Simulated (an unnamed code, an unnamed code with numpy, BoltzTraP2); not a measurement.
# Band extrema and thermoelectric coefficients of CuI (Marshite)

Wanted: the gap, valleys, effective masses and constant-relaxation-time transport of CuI (Marshite).

Method: DFT LDA, scalar-relativistic, plane waves, PAW, in the unnamed code.

The database entry behind the starting cell differs from later determinations by our own check (about 0.15 % long (mineral sample)), so it need not match the best structure at ambient conditions.

## (1) The starting structure

Symmetry: F-43m, No. 216, cubic system. The conventional cell has a = 6.063 Å, b = 6.063 Å, c = 6.063 Å, α = 90.00°, β = 90.00°, γ = 90.00°. Cu has 4 I at 2.63 Å nearest. Nearest to I lie 4 Cu at 2.63 Å. Farther neighbours and most contacts between anions are not listed.

## (2) A first look on a coarse mesh

A coarse mesh with broad smearing shows cheaply whether there is a gap and how far the cell is from rest, and whether the moments survive. The later settings follow from it.

input.yaml reads:

```yaml
crystal:
  lattice:
    - [0.0, 3.0315, 3.0315]
    - [3.0315, 0.0, 3.0315]
    - [3.0315, 3.0315, 0.0]
  atoms:
    - { symbol: Cu, position: [0.75, 0.75, 0.75], spin: 1.0 }
    - { symbol: I, position: [0.0, 0.0, 0.0] }
kpoints:
  mp_grid: { grid: [6, 6, 6] }
hamiltonian:
  xc: lda
scf:
  occupations: { method: gaussian, width: 0.1 }
  lower_state_search: "off"
output:
  forces: true
  stress: true
  eigenvalues: true
  populations: true
magnetization:
  spin_polarized: true
```

Command:

```sh
$ dft run input.yaml --threads 2 --pin off --max-ram 5120MiB --backend cpu --events-out ev --progress --plain --runs-dir out
```

Planned after this: relaxing the structure; tight relaxation; bands over the whole zone; effective masses; transport from the interpolated bands; the same bands in BoltzTraP2; transport again, with the gap or the interpolation changed.

What does the calculation give for the gap?

CuI (Marshite) has a direct gap of 1.22 eV at this level, from Γ to Γ, with conductivity masses of 0.14 mₑ (from the curvature) for electrons and 0.66 mₑ (thermal average) for holes. The conduction valley is nearly isotropic. The valence top is 3-fold degenerate, so holes have several branches whose masses depend on direction. Spin–orbit coupling, left out here, would split a branch off, which lowers the hole density of states and the p-type Seebeck coefficient.

| Item | Value |
| --- | --- |
| gap | 1.220 eV, direct |
| valence-band maximum | Γ |
| conduction-band minimum | Γ |
| electron masses (mₑ) | 0.137, 0.137, 0.137 |
| hole masses along [100], from the top branch down (mₑ) | 0.568, 0.568, 0.184 |
| hole masses along [111], from the top branch down (mₑ) | 1.24, 1.24, 0.138 |
| Seebeck coefficient at 300 K, n-type 1e19 cm⁻³ (x, y, z) | -91, -91, -91 µV/K |
| Seebeck coefficient at 300 K, p-type 1e19 cm⁻³ (x, y, z) | 384, 384, 384 µV/K |

At 1e20 cm⁻³ and 300 K the power factor over τ is larger for holes, by a factor of 21; equal relaxation times are assumed, which favours heavy bands. BoltzTraP2 and the finer own interpolation differ by 0 µV/K in the median over 29 shared points, 3 at most. In a two-band k·p picture mₑ/m* = 1 + E_P/E_g, which gives a Kane energy of 8 eV: the mass scales with the gap, so a level that opens the gap makes the electrons heavier. Between 1e17 and 1e18 cm⁻³ the Seebeck coefficient of holes falls by 198 µV/K, the (k/e) ln 10 = 198 µV/K a decade of a non-degenerate gas. Semilocal functionals usually give gaps that are too small, and light masses that are too light along with them. Spin–orbit coupling is left out, which can shift and split bands of the heavier elements.

Measured cost of this study's runs, whether or not they are used above (CuI, 2 atoms), all on 2 threads of AMD EPYC 9R45 (Zen 5), shared host:

| program | run | level | k-mesh | cutoff | dense mesh | runs | wall time |
| --- | --- | --- | --- | --- | --- | --- | --- |
| unnamed code | SCF | LDA, spin-polarised | 6×6×6 | 420 eV | – | 1 | 1.2 s |
| unnamed code | cell relaxation | LDA | 8×8×8 | 420 eV | – | 3 | 1.2 to 2.8 s each |
| unnamed code | SCF, dense-mesh levels and bands, from a saved state | LDA | 8×8×8 | 420 eV | 20×20×20 | 1 | 3.8 s |
| unnamed code | SCF and states at listed k-points, from a saved state | LDA | 8×8×8 | 420 eV | – | 1 | 2.4 s |
| BoltzTraP2 | BoltzTraP2 interpolation and integration | LDA | – | – | 20×20×20 | 1 | 5.3 s |

[Launcher and loader lines and one remark on files are left out of these logs.]

[Logs are printed without paths, hosts, clocks, repeated set-up lines and the standing remarks that a program may print on its own settings, such as how far it seeks lower states.]

[Hosts, paths, dates, database ids (printed as entryN), source tags and the programs' standing remarks are cut or masked in the printed files.]
